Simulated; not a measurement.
# Settings and their price: liquid diethyl ether at 300 K (75 atoms)

Density of this cell: 0.710 g/cm³. The cell holds 75 atoms: 20 C, 5 O and 50 H. Cell: a = 9.535 Å, b = 9.535 Å, c = 9.535 Å, α = 90.0°, β = 90.0°, γ = 90.0°. 5 diethyl ether placed at random, at 0.71 g/cm³; overlaps pushed apart, then 10 ps at 450 K with MMFF94 bonds, angles, torsions, charges and radii (Halgren, J. Comput. Chem. 17, 490 (1996)) in harmonic and 12-6 forms. Snapshot after 20 ps at 300 K and fixed volume.

Geometry: as built.

Reference run: Kohn-Sham DFT, PBE+D3(BJ), PAW (set soft_2), plane waves, cutoff 420 eV, Γ point, fixed occupations.

| Item | Value |
| --- | --- |
| r.m.s. force component | 0.8939 eV/Å |
| pressure | 1.362 GPa |
| gap (highest filled to lowest empty level) | 4.498 eV |
| SCF cycles | 9 |
| time | 7.6 s on 4 threads of Arm Neoverse N1, shared host |

Variants, in no order:
A. JTH PAW set (1380 eV)
B. cutoff 600 eV
C. functional PBE0+D3(BJ)

Q: Order the variants from the smallest to the largest r.m.s. change of the forces.

B, A, C.

```tsv
variant	Δ force, r.m.s. (meV/Å)	share of r.m.s. force (%)
B. cutoff 600 eV	5.57	0.623
A. JTH PAW set (1380 eV)	10.5	1.18
C. functional PBE0+D3(BJ)	177	19.8
```

[Logs are printed without paths, hosts, clocks, repeated set-up lines and the standing remarks that a program may print on its own settings, such as how far it seeks lower states.]

[Hosts, paths, dates, database ids (printed as entryN), source tags and the programs' standing remarks are cut or masked in the printed files.]

[The MMFF94 radii named for the starting cell were scaled by 0.96; in molecules described by MMFF94, hydrogen bound to N, O or S took a small fixed 12-6 site in their place.]
